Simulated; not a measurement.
# HfO2 (Pca2_1): refractive index against wavelength

The refractive index of HfO2 (Pca2_1) along x below the direct gap (4.68 eV on the mesh) is read from one computed spectrum, n = √(Re ε). x, y and z are the Cartesian axes of the input cell.

It takes space group Pca2_1 (No. 29, orthorhombic). Conventional cell: a = 5.219 Å, b = 5.005 Å, c = 5.033 Å, α = 90.00°, β = 90.00°, γ = 90.00°. Around Hf on site a lie 7 O at 2.02 to 2.23 Å. O on site a has 3 Hf at 2.02 to 2.13 Å as nearest neighbours. O on site a is surrounded by 4 Hf at 2.11 to 2.23 Å.

Method: PBE, independent particles, k-mesh 4×4×4 with interpolation inside its cells, Gaussian parameter 0.1 eV.

Launch of the response step: `dft run input.yaml --threads 4 --pin off --max-ram 8192MiB --backend cpu --events-out ev --progress --plain --runs-dir out`. The run took 94 s, on 4 threads of Intel(R) Xeon(R) Platinum 8375C CPU @ 2.90GHz (Ice Lake) (shared host).

```tsv
wavelength (nm)	photon energy E (eV)	n
1064	1.165	2.2847
850	1.459	2.2944
700	1.771	?
633	1.959	2.3171
532	2.331	2.3396
450	2.755	2.3726
405	3.061	2.4023
```

In the single-oscillator model n² − 1 = E₀E_d/(E₀² − E²), so 1/(n² − 1) = E₀/E_d − E²/(E₀E_d) is linear in E².

Working, on the rows shown:

| x = E² (eV²) | y = 1/(n² − 1) |
| --- | --- |
| 1.35784 | 0.236975 |
| 2.12762 | 0.234507 |
| 3.83641 | 0.228888 |
| 5.43137 | 0.223527 |
| 7.59115 | 0.216019 |
| 9.37179 | 0.209598 |

Means: x̄ = 4.9527, ȳ = 0.22492. Σ(x − x̄)(y − ȳ) = -0.1667, Σ(x − x̄)² = 48.87. Slope = -0.1667 / 48.87 = -0.003411; intercept = ȳ − slope · x̄ = 0.24181. Turned back into n, the line misses the rows shown by at most 0.0012.

Q: What does the fit predict for the withheld row, and how well does it do?

A: At x = 3.1372 the line gives y = 0.23111, that is 2.3080. The run gave 2.3076, so the interpolation is off by 0.00041, 0.3 % of the range in the table.

Refitted with all rows, the slope is -0.003414 and the intercept 0.24184. These give E₀ = √(intercept/−slope) = 8.42 eV and E_d = E₀/intercept = 34.8 eV; E₀ is 1.8 times the direct gap. The electronic limit at long wavelengths, without lattice vibrations, is n = √(1 + 1/intercept) = 2.266. Excitons are left out and so are local fields; PBE gaps are as a rule too small. Spin-orbit coupling is left out.

[Logs are printed without paths, hosts, clocks, repeated set-up lines and the standing remarks that a program may print on its own settings, such as how far it seeks lower states.]
